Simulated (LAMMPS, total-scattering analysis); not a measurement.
# 90GeO2-8Gd2O3-3CaO (mol %): a series in pressure

Each member is made by classical molecular dynamics (LAMMPS) with the Morse and Coulomb pair potential with partial charges (Pedone, Malavasi, Menziani, Cormack and Segre, J. Phys. Chem. B 110, 11780 (2006)), with about 600 atoms, cooled at 200 K/ps (100 K/ps at least while the volume is held), and sampled at 300 K. Composition: Ge 28.6, Gd 5.0, Ca 0.8, O 65.5 atom %.

S(Q) is the Faber–Ziman total, Σ ci cj fi fj (Sij − 1)/⟨f⟩² + 1. Below 4 Å⁻¹ the partials are summed on each cell's reciprocal vectors and folded with a narrow Gaussian, which lowers sharp peaks; above it they are tapered transforms of g(r). X-rays take neutral-atom form factors; neutrons are left out, since Gd absorb resonantly. G(r) = 4πrρ₀[g(r) − 1] carries the resolution of a Lorch-windowed transform up to 18 Å⁻¹. The patterns are simulated, not measured. The potential has fixed partial charges and no three-body term, so angles and changes of cation coordination with composition are its weak points, and some glasses come out too dense.

```
pressure (GPa)  state  density (g/cm³)  first clear X-ray maximum (Å⁻¹)  its height (X-ray)  Ge–O (Å)  O around Ge  Gd–O (Å)  O around Gd  O–O (Å)  O on one former (%)
             0  rigid            4.070                             1.87                1.63      1.72         4.05      2.20         4.92     2.77                 23.0
            10  rigid            5.772                             2.20                2.02      1.75         5.01      2.25         7.65     2.63                  7.1
            25  rigid            6.582                             2.19                2.35      1.78         5.34      2.25         8.19     2.60                  5.6
```

The X-ray S(Q):

```
Q (Å⁻¹)      0     10     25
    0.8  -0.46  -0.58  -0.64
    1.1  -0.20  -0.54  -0.56
    1.4   0.45  -0.40  -0.51
    1.7   1.46   0.30  -0.11
    2.0   1.50   1.62   1.17
    2.3   1.03   1.70   1.95
    2.6   0.64   0.90   1.15
    2.9   0.37   0.15   0.24
    3.2   0.52   0.39   0.44
    3.5   0.82   0.97   0.71
    3.8   1.01   1.14   1.06
    4.1   1.44   1.52   1.58
    4.4   1.39   1.47   1.62
    4.7   1.01   1.04   1.15
    5.0   0.85   0.81   0.76
    5.3   0.90   0.78   0.68
    5.6   1.01   0.88   0.83
    5.9   1.09   1.06   1.04
    6.2   1.04   1.10   1.11
    6.5   0.88   0.97   1.02
    6.8   0.81   0.85   0.90
    7.1   0.87   0.87   0.86
    7.4   1.02   0.99   0.97
    7.7   1.13   1.12   1.14
    8.0   1.12   1.15   1.18
```

From the first row to the last, the number of O around Ge goes from 4.1 to 5.3, the usual answer of an open network to compression. The density rises by 62 % over the series, and the first clear X-ray maximum moves from 1.87 to 2.19 Å⁻¹. The Ge–O distance goes from 1.72 to 1.78 Å: bonds lengthen as atoms take more neighbours.

**Question.** One more member gave density (g/cm³) 4.717, first clear X-ray maximum (Å⁻¹) 1.92, its height (X-ray) 1.86, Ge–O (Å) 1.72, O around Ge 4.16, Gd–O (Å) 2.25, O around Gd 6.14, O–O (Å) 2.76, O on one former (%) 20.4. What is its pressure (GPa)?

The steadiest measure along the series is density (g/cm³): 4.070 at 0, 5.772 at 10, 6.582 at 25. The value 4.717 interpolates to 3.8; the member was 3.

Wall times in the study that this comes from, which may hold more runs than are used here (LAMMPS, Ca5Gd30Ge171O392, 598 atoms), all on 1 thread of Intel Xeon Platinum 8488C (Sapphire Rapids), shared host:

| run | wall time |
| --- | --- |
| dynamics of 20872 steps in all | 71 s |
| dynamics of 20853 steps in all | 65 s |
| dynamics of 20835 steps in all | 73 s |
| dynamics of 20850 steps in all | 73 s |

[Logs are printed without paths, hosts, clocks, repeated set-up lines and the standing remarks that a program may print on its own settings, such as how far it seeks lower states.]
